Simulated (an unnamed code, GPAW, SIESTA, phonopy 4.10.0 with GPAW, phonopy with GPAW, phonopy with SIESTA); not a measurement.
**InAs (F-43m): modes at Γ in several programs**

Aim: the zone-centre modes of InAs (F-43m) from the forces on displaced atoms, in more than one program.

Method: DFT LDA, scalar-relativistic, plane waves, GPAW PAW setups (first level), in GPAW 26.7.0.

The database entry behind the starting cell differs from later determinations by our own check (about 0.4 % short), so it need not match the best structure at ambient conditions.

## (1) The structure

It takes space group F-43m (No. 216, cubic). The conventional cell has a = 6.036 Å, b = 6.036 Å, c = 6.036 Å, α = 90.00°, β = 90.00°, γ = 90.00°. Nearest to In lie 4 As at 2.61 Å. Nearest to As lie 4 In at 2.61 Å. Farther neighbours are not listed.

## (2) A first look

A cheap run with smearing and empty bands tells whether the crystal has a gap, which sets the smearing width and the k meshes later on.

This step: DFT LDA, scalar-relativistic, plane waves, PAW (unnamed code).

input.yaml

```yaml
crystal:
  lattice:
    - [0.0, 3.018, 3.018]
    - [3.018, 0.0, 3.018]
    - [3.018, 3.018, 0.0]
  atoms:
    - { symbol: In, position: [0.0, 0.0, 0.0] }
    - { symbol: As, position: [0.25, 0.25, 0.25] }
kpoints:
  mp_grid: { grid: [6, 6, 6] }
hamiltonian:
  xc: lda
scf:
  occupations: { method: gaussian, width: 0.1 }
output:
  forces: true
  stress: true
  eigenvalues: true
```

Run with:

```bash
dft run input.yaml --threads 4 --pin off --max-ram 9216MiB --backend cpu --events-out ev --progress --plain --runs-dir out
```

Numbers of over 12 decimals in the logs are rounded to 6 here.

What it wrote:

```text
Engine: dft, x86_64-unknown-linux-gnu
Pseudopotentials: kind: paw
Pseudopotential: In, paw, valence charge 13, recommended cutoff 420 eV (normal), In.paw
Pseudopotential: As, paw, valence charge 15, recommended cutoff 420 eV (normal), As.paw
Functional definition: SPW92
  exchange = slater_x
  correlation = pw_c
Crystal: 2 atoms, lattice volume = 54.978 Å³
Basis set: ecut = 420 eV, 1067 PW (Γ)
Bands: 18, of which v1, the nominal top of the filled ones, is band 14 counted from 1 (13 counted from 0)
Symmetry: 24 space group operations
Space group: F-43m (ITA 216), of the structure as read, at distance tolerance 3.8e-5 Å
k-points: 16 of 216 (time reversal used)
Non-local potential: In, projectors of the file, l = 0: 2, l = 1: 2, l = 2: 2, l = 3: 2
Non-local potential: As, projectors of the file, l = 0: 2, l = 1: 2, l = 2: 3, l = 3: 1
[...]
E_ewald      = -2527.799418
  E_core_change = 2.359766  (= ΣΔE_core)
  E_smearing   = -0.000714  (= −TS)
  E_closure    = -0.000000  (closes the sum)
  Σ components = -10231.225522   (vs F -10231.225522, Δ=0.00e0)
--- Forces (eV/Å), atoms counted from 1 ---
  atom   1  In     0.00000000     0.00000000    -0.00000000
  atom   2  As    -0.00000000    -0.00000000     0.00000000
  max |Σ_I F_I| component: 2.36e-16 eV/Å
--- Stress (GPa, compression-positive) ---
       -0.223573       0.000000      -0.000000
        0.000000      -0.223573       0.000000
       -0.000000       0.000000      -0.223573
  P = ⅓ Tr σ = -0.2236 GPa (-2.236 kbar)
--- Band table (eV; the first three rows and the last of 16) ---
  k-point 0: bands = [... 10 lower, -4.3593, 7.1975, 7.6148, 7.6148, 7.6148, 11.4450, 11.4450, 11.4450]
  k-point 1: bands = [... 10 lower, -4.0718, 5.0101, 7.2936, 7.2936, 8.7205, 11.8289, 11.8951, 11.8951]
  k-point 2: bands = [... 10 lower, -3.3581, 2.7784, 6.8063, 6.8063, 8.5653, 12.2680, 12.2680, 13.6338]
  k-point 15: bands = [... 10 lower, -2.2764, 1.7652, 4.7566, 4.8062, 10.5937, 10.9645, 13.9548, 14.5023]
[key lines of the parts left out:]
SCF converged after 6 iterations
Free energy (F): -10231.225522 eV
Fermi energy:    7.645218 eV
```

Run time: 1.2 s. Hardware: 4 threads of Intel Xeon 6975P-C (Granite Rapids), shared host; peak memory 0.38 GiB; 1.8 s of CPU time.

Worked out from the results:

| Property | Result |
| --- | --- |
| pressure | -0.2236 GPa |
| volume per atom | 27.49 Å³ |
| gap on the k-mesh | 0 eV |

No gap opens on this mesh, so smearing is kept; the start stands at -0.22 GPa.

## (3) The level's own cell, GPAW LDA

A level has its own equilibrium cell, which is sought here; levels that aren't relaxed below take the first one's cell. Plane waves don't move with the atoms and converge with the cutoff; the PAW setups add fixed atomic parts.

This step: DFT LDA, scalar-relativistic, plane waves, GPAW PAW setups (GPAW 26.7.0).

relax.py

```python
import os
import numpy as np
from ase.io import read, write
from gpaw import GPAW, PW, FermiDirac
from ase.constraints import FixSymmetry
from ase.optimize import BFGS
from ase.filters import FrechetCellFilter

def calculator(label):
    return GPAW(mode=PW(650), xc='LDA', kpts={'size': (12, 12, 12), 'gamma': True}, occupations=FermiDirac(0.1),
                convergence={'forces': 1e-4, 'density': 1e-7}, maxiter=200, txt=label + '.txt')

atoms = read('POSCAR')
atoms.set_constraint(FixSymmetry(atoms, symprec=1e-3))
atoms.calc = calculator('relax')
opt = BFGS(FrechetCellFilter(atoms), trajectory='relax.traj')
if not opt.run(fmax=0.002, steps=80):
    raise RuntimeError('relaxation not converged')
print('cell', atoms.cell.cellpar().round(4), 'volume per atom', round(atoms.get_volume() / len(atoms), 4))
```

POSCAR

```
In As
 1.0000000000000000
     0.0000000000000000    3.0179999999999998    3.0179999999999998
     3.0179999999999998    0.0000000000000000    3.0179999999999998
     3.0179999999999998    3.0179999999999998    0.0000000000000000
 In  As 
   1   1
Direct
  0.0000000000000000  0.0000000000000000 -0.0000000000000000
  0.2500000000000000  0.2500000000000000  0.2500000000000000
```

Run with:

```bash
mpirun -n 4 gpaw python relax.py
```

What it wrote:

```text
[clock times left out]
Step          Energy          fmax
BFGS:    0       -9.280369        0.085520
BFGS:    1       -9.280646        0.066948
BFGS:    2       -9.281074        0.000762
cell [ 4.2561  4.2561  4.2561 60.     60.     60.    ] volume per atom 27.2579
cell [ 4.2561  4.2561  4.2561 60.     60.     60.    ] volume per atom 27.2579
cell [ 4.2561  4.2561  4.2561 60.     60.     60.    ] volume per atom 27.2579
cell [ 4.2561  4.2561  4.2561 60.     60.     60.    ] volume per atom 27.2579
```

Relaxation path:

| step | energy less that of the first step (eV) | volume (Å³) |
| --- | --- | --- |
| 1 | 0.0000 | 54.98 |
| 2 | -0.0003 | 54.88 |
| 3 | -0.0007 | 54.52 |

```
conventional cell, symmetrised  before  after  change
                         a (Å)   6.036  6.019  -0.3 %
                         b (Å)   6.036  6.019  -0.3 %
                         c (Å)   6.036  6.019  -0.3 %
              volume (Å³/atom)   27.49  27.26  -0.8 %
```

The relaxed structure:

```
In As
1.0
     0.00000    3.00952    3.00952
     3.00952    0.00000    3.00952
     3.00952    3.00952    0.00000
In As
1 1
Cartesian
  0.0000 0.0000 0.0000
  1.5048 1.5048 1.5048
```

Worked out from the results:

- volume per atom: 27.26 Å³

The cutoff is raised for this step, since the stress converges more slowly than the forces and a low one would shrink the cell.

## (4) Forces on displaced atoms, GPAW LDA (own cell)

At the zone centre all cells move alike, so single atoms of the unit cell are moved, by 0.02 Å along the few directions that symmetry leaves unlike.

forces.py

```python
import os
import numpy as np
from ase.io import read, write
from gpaw import GPAW, PW, FermiDirac
from glob import glob
from ase.parallel import parprint, world

def calculator(label):
    return GPAW(mode=PW(600), xc='LDA', kpts={'size': (12, 12, 12), 'gamma': True}, occupations=FermiDirac(0.1),
                convergence={'forces': 1e-4, 'density': 1e-7}, maxiter=200, txt=label + '.txt')

forces = []
for name in sorted(glob('POSCAR-*')):
    atoms = read(name, format='vasp')
    atoms.calc = calculator(name.replace('POSCAR', 'disp'))
    forces.append(atoms.get_forces())
    parprint(name, 'energy', round(atoms.get_potential_energy(), 6), 'eV  largest force', round(float(abs(forces[-1]).max()), 5), 'eV/A', flush=True)
if world.rank == 0:
    np.save('forces.npy', np.array(forces))
```

POSCAR

```
In As
 1.0000000000000000
     0.0000000000000000    3.0095227999999996    3.0095227999999996
     3.0095227999999992    0.0000000000000000    3.0095227999999992
     3.0095227999999992    3.0095227999999996    0.0000000000000000
 In  As 
   1   1
Direct
  0.0000000000000000  0.0000000000000000 -0.0000000000000000
  0.2500000000000000  0.2500000000000000  0.2500000000000000
```

displace.py

```python
import phonopy
from phonopy.interface.calculator import read_crystal_structure, write_supercells_with_displacements

cell, info = read_crystal_structure('POSCAR', interface_mode='vasp')
ph = phonopy.Phonopy(cell, supercell_matrix=[1, 1, 1], primitive_matrix='P')
ph.generate_displacements(distance=0.02)
write_supercells_with_displacements('vasp', ph.supercell, ph.supercells_with_displacements)
ph.save('phonopy_disp.yaml')
print(len(ph.supercells_with_displacements), 'displaced supercells of', len(ph.supercell), 'atoms')
```

Run with:

```bash
python displace.py
mpirun -n 4 gpaw python forces.py
```

What it wrote:

```text
POSCAR-001 energy -9.278544 eV  largest force 0.11007 eV/A
POSCAR-002 energy -9.278544 eV  largest force 0.11007 eV/A
```

Numbers from this step:

| Item | Value |
| --- | --- |
| net force left over, by displaced cell | 0, 0 eV/Å |

The largest force component is 0.11 eV/Å.

## (5) From forces to phonons, GPAW LDA (own cell)

Forces over shifts give the constants, symmetry fills in the rest, and the drift of the forces is removed so that the acoustic modes vanish at Γ.

phonons.py

```python
import numpy as np
import phonopy

ph = phonopy.load('phonopy_disp.yaml', produce_fc=False, is_nac=False)
f = np.load('forces.npy')
ph.forces = f - f.mean(axis=1, keepdims=True)
ph.produce_force_constants()
ph.symmetrize_force_constants()
ph.run_qpoints([[0, 0, 0]])
print('THz', np.round(ph.qpoints.frequencies[0], 3))
ph.set_irreps([0, 0, 0], degeneracy_tolerance=0.05)
ph.show_irreps()
```

Run with:

```bash
python phonons.py
```

What it wrote:

```text
THz [-0.     0.     0.     6.477  6.477  6.477]

-------------------------------
  Irreducible representations
-------------------------------
q-point: [0. 0. 0.]
Point group: -43m
Point group at q-point: -43m

Original rotation matrices:

     1         2         3         4         5         6
 --------  --------  --------  --------  --------  --------
  1  0  0   0  1  0   0  0  1  -1 -1 -1  -1 -1 -1   1  0  0
  0  1  0   0  0  1  -1 -1 -1   1  0  0   0  0  1  -1 -1 -1
  0  0  1  -1 -1 -1   1  0  0   0  1  0   0  1  0   0  0  1

     7         8         9        10        11        12
 --------  --------  --------  --------  --------  --------
  0  1  0   0  0  1  -1 -1 -1   1  0  0   0  1  0   0  0  1
  1  0  0   0  1  0   1  0  0   0  1  0   0  0  1  -1 -1 -1
 -1 -1 -1   1  0  0   0  0  1  -1 -1 -1   1  0  0   0  1  0

    13        14        15        16        17        18
 --------  --------  --------  --------  --------  --------
  1  0  0   0  1  0   0  0  1  -1 -1 -1   0  1  0   0  0  1
 -1 -1 -1   1  0  0   0  1  0   0  0  1  -1 -1 -1   1  0  0
  0  1  0   0  0  1  -1 -1 -1   1  0  0   0  0  1  -1 -1 -1

    19        20        21        22        23        24
 --------  --------  --------  --------  --------  --------
 -1 -1 -1   1  0  0   0  0  1  -1 -1 -1   1  0  0   0  1  0
  0  1  0   0  0  1   1  0  0   0  1  0   0  0  1  -1 -1 -1
  1  0  0   0  1  0   0  1  0   0  0  1  -1 -1 -1   1  0  0

Transformation matrix:

 0.000  0.500  0.500
-0.500 -0.500  0.000
 0.500  0.000  0.500

Rotation matrices after transformation matrix:

     E        S4        C2        S4        C2        sgd
 --------  --------  --------  --------  --------  --------
  1  0  0   0  1  0  -1  0  0   0 -1  0   1  0  0   0  1  0
  0  1  0  -1  0  0   0 -1  0   1  0  0   0 -1  0   1  0  0
  0  0  1   0  0 -1   0  0  1   0  0 -1   0  0 -1   0  0  1

    C2        sgd       C3        sgd       C3        S4
 --------  --------  --------  --------  --------  --------
 -1  0  0   0 -1  0   0  0  1   0  0 -1   0  0  1   0  0 -1
  0  1  0  -1  0  0   1  0  0   0  1  0  -1  0  0   0 -1  0
  0  0 -1   0  0  1   0  1  0  -1  0  0   0 -1  0   1  0  0

    C3        sgd       C3        S4        C3        S4
 --------  --------  --------  --------  --------  --------
  0  0 -1   0  0  1   0  0 -1   0  0  1   0  1  0  -1  0  0
  1  0  0   0  1  0  -1  0  0   0 -1  0   0  0  1   0  0 -1
  0 -1  0   1  0  0   0  1  0  -1  0  0   1  0  0   0  1  0

    C3        sgd       C3        sgd       C3        S4
 --------  --------  --------  --------  --------  --------
  0 -1  0   1  0  0   0 -1  0   1  0  0   0  1  0  -1  0  0
  0  0  1   0  0 -1   0  0 -1   0  0  1   0  0 -1   0  0  1
 -1  0  0   0 -1  0   1  0  0   0  1  0  -1  0  0   0 -1  0

Character table:

  1 (  -0.000): T2
    ( 3,   0.0) ( 1, 180.0) ( 1, 180.0) ( 1, 180.0) ( 1, 180.0) ( 1,   0.0)
    ( 1, 180.0) ( 1,   0.0) ( 0,   0.0) ( 1,   0.0) ( 0,   0.0) ( 1, 180.0)
    ( 0,   0.0) ( 1,   0.0) ( 0,   0.0) ( 1, 180.0) ( 0,   0.0) ( 1, 180.0)
    ( 0,   0.0) ( 1,   0.0) ( 0,   0.0) ( 1,   0.0) ( 0,   0.0) ( 1, 180.0)

  4 (   6.477): T2
    ( 3,   0.0) ( 1, 180.0) ( 1, 180.0) ( 1, 180.0) ( 1, 180.0) ( 1,   0.0)
    ( 1, 180.0) ( 1,   0.0) ( 0,   0.0) ( 1,   0.0) ( 0,   0.0) ( 1, 180.0)
    ( 0,   0.0) ( 1,   0.0) ( 0,   0.0) ( 1, 180.0) ( 0,   0.0) ( 1, 180.0)
    ( 0,   0.0) ( 1,   0.0) ( 0,   0.0) ( 1,   0.0) ( 0,   0.0) ( 1, 180.0)
```

Numbers from this step:

| Quantity | Value |
| --- | --- |
| highest optical zone-centre mode (no LO-TO term) | 216.1 cm⁻¹ |
| lowest optical zone-centre mode | 216.1 cm⁻¹ |

No LO-TO term; unit eigenvectors of the mass-weighted matrix. The modes at Γ (shares of kinetic energy by element, %):

```
mode  frequency (cm⁻¹)  symmetry  In %  As %
   1               0.0        T2    61    39
   2               0.0        T2    61    39
   3               0.0        T2    61    39
   4             216.1        T2    39    61
   5             216.1        T2    39    61
   6             216.1        T2    39    61
```

Displacements in mode 5 (216.1 cm⁻¹), the largest set to 1:
```
In1  0.00 -0.65  0.20
As2  0.00  1.00 -0.31
```

The lowest optical mode at Γ lies at 216 cm⁻¹.

## (6) The level's own cell, SIESTA LDA DZP

A level has its own equilibrium cell, which is sought here; levels that aren't relaxed below take the first one's cell. Strictly confined atomic orbitals (DZP) keep the basis small; forces then carry an error of the basis and a ripple from the real-space grid.

This step: DFT LDA, numerical atomic orbitals (DZP), PseudoDojo norm-conserving pseudopotentials converted to PSML (SIESTA 5.4.2).

relax.py

```python
import os
import numpy as np
from ase.io import read, write
from ase.units import Rydberg
from ase.calculators.siesta import Siesta
from ase.calculators.siesta.parameters import Species
from ase.constraints import FixSymmetry
from ase.optimize import BFGS
from ase.filters import FrechetCellFilter

def calculator(label):
    return Siesta(label='siesta', directory=label, command='mpirun -n 4 siesta < PREFIX.fdf > PREFIX.out', xc='PW92', basis_set='DZP',
                  energy_shift=0.005 * Rydberg, mesh_cutoff=800 * Rydberg, spin='non-polarized', pseudo_path=os.path.abspath('pseudo'), symlink_pseudos=True,
                  species=[Species(symbol=e, basis_set='DZP', pseudopotential=e + '.psml') for e in ['In', 'As']],
                  fdf_arguments={'kgrid.MonkhorstPack': ['12 0 0 0.0', '0 12 0 0.0', '0 0 12 0.0'], 'SCF.DM.Tolerance': 1e-6, 'MaxSCFIterations': 200, 'SCF.MustConverge': True,
                                 'ElectronicTemperature': '0.1 eV', 'SCF.Mixer.Weight': 0.2, 'SCF.Mixer.History': 8, 'Diag.ParallelOverK': True,
                                 'Grid.CellSampling': ['0.5 0.5 0.0', '0.5 0.0 0.5', '0.0 0.5 0.5']})

atoms = read('POSCAR')
atoms.set_constraint(FixSymmetry(atoms, symprec=1e-3))
atoms.calc = calculator('relax')
opt = BFGS(FrechetCellFilter(atoms), trajectory='relax.traj')
if not opt.run(fmax=0.002, steps=80):
    raise RuntimeError('relaxation not converged')
print('cell', atoms.cell.cellpar().round(4), 'volume per atom', round(atoms.get_volume() / len(atoms), 4))
```

POSCAR is that of step 4.

Run with:

```bash
python relax.py
```

What it wrote:

```text
[clock times left out]
Step          Energy          fmax
BFGS:    0    -4685.658683        0.101017
BFGS:    1    -4685.659064        0.077612
BFGS:    2    -4685.659637        0.003898
BFGS:    3    -4685.659640        0.000013
cell [ 4.2699  4.2699  4.2699 60.     60.     60.    ] volume per atom 27.5242
```

The steps of the relaxation:

| step | energy less that of the first step (eV) | largest force (eV/Å) | volume (Å³) |
| --- | --- | --- | --- |
| 1 | 0.0000 | 0.0001 | 54.52 |
| 2 | -0.0004 | 0.0001 | 54.63 |
| 3 | -0.0010 | 0.0001 | 55.03 |
| 4 | -0.0010 | 0.0001 | 55.05 |

| conventional cell, symmetrised | before | after | change |
| --- | --- | --- | --- |
| a (Å) | 6.019 | 6.039 | +0.3 % |
| b (Å) | 6.019 | 6.039 | +0.3 % |
| c (Å) | 6.019 | 6.039 | +0.3 % |
| volume (Å³/atom) | 27.26 | 27.52 | +1.0 % |

The relaxed structure:

```cif
data_structure
_symmetry_space_group_name_H-M 'P 1'
_symmetry_Int_Tables_number 1
_cell_length_a 4.2699
_cell_length_b 4.2699
_cell_length_c 4.2699
_cell_angle_alpha 60.000
_cell_angle_beta 60.000
_cell_angle_gamma 60.000
_cell_volume 55.05
loop_
_atom_site_label
_atom_site_type_symbol
_atom_site_fract_x
_atom_site_fract_y
_atom_site_fract_z
_atom_site_occupancy
In1 In 0.00000 0.00000 0.00000 1
As2 As 0.25000 0.25000 0.25000 1
```

Worked out from the results:

| Quantity | Value |
| --- | --- |
| volume per atom | 27.52 Å³ |

Its volume is 1.0 % above that of the first level.

## (7) Displaced cells, SIESTA LDA DZP (own cell)

forces.py

```python
import os
import numpy as np
from ase.io import read, write
from ase.units import Rydberg
from ase.calculators.siesta import Siesta
from ase.calculators.siesta.parameters import Species
from glob import glob

def calculator(label):
    return Siesta(label='siesta', directory=label, command='mpirun -n 4 siesta < PREFIX.fdf > PREFIX.out', xc='PW92', basis_set='DZP',
                  energy_shift=0.005 * Rydberg, mesh_cutoff=800 * Rydberg, spin='non-polarized', pseudo_path=os.path.abspath('pseudo'), symlink_pseudos=True,
                  species=[Species(symbol=e, basis_set='DZP', pseudopotential=e + '.psml') for e in ['In', 'As']],
                  fdf_arguments={'kgrid.MonkhorstPack': ['12 0 0 0.0', '0 12 0 0.0', '0 0 12 0.0'], 'SCF.DM.Tolerance': 1e-6, 'MaxSCFIterations': 200, 'SCF.MustConverge': True,
                                 'ElectronicTemperature': '0.1 eV', 'SCF.Mixer.Weight': 0.2, 'SCF.Mixer.History': 8, 'Diag.ParallelOverK': True,
                                 'Grid.CellSampling': ['0.5 0.5 0.0', '0.5 0.0 0.5', '0.0 0.5 0.5']})

forces = []
for name in sorted(glob('POSCAR-*')):
    atoms = read(name, format='vasp')
    atoms.calc = calculator(name.replace('POSCAR', 'disp'))
    forces.append(atoms.get_forces())
    print(name, 'energy', round(atoms.get_potential_energy(), 6), 'eV  largest force', round(float(abs(forces[-1]).max()), 5), 'eV/A', flush=True)
np.save('forces.npy', np.array(forces))
```

POSCAR

```
In As
 1.0000000000000000
     0.0000000000000000    3.0192916999999992    3.0192917000000001
     3.0192917000000001    0.0000000000000000    3.0192917000000010
     3.0192917000000001    3.0192917000000001    0.0000000000000000
 In  As 
   1   1
Direct
  0.0000000000000000 -0.0000000000000000  0.0000000000000000
  0.2500000000000000  0.2500000000000000  0.2500000000000000
```

displace.py is that of step 4.

Run with:

```bash
python displace.py
python forces.py
```

What it wrote:

```text
POSCAR-001 energy -4685.657317 eV  largest force 0.11693 eV/A
POSCAR-002 energy -4685.657322 eV  largest force 0.11686 eV/A
```

Numbers from this step:

```yaml
net_force_left_over_by_displaced_cell: 6.00e-5, 1.00e-4 eV/Å
```

The largest force component is 0.12 eV/Å.

(Part 1 of 2 ends here.)

[Host names and launcher messages were left out of these logs when they were recorded.]

[Logs are printed without paths, hosts, clocks, repeated set-up lines and the standing remarks that a program may print on its own settings, such as how far it seeks lower states.]

[Hosts, paths, dates, database ids (printed as entryN), source tags and the programs' standing remarks are cut or masked in the printed files.]
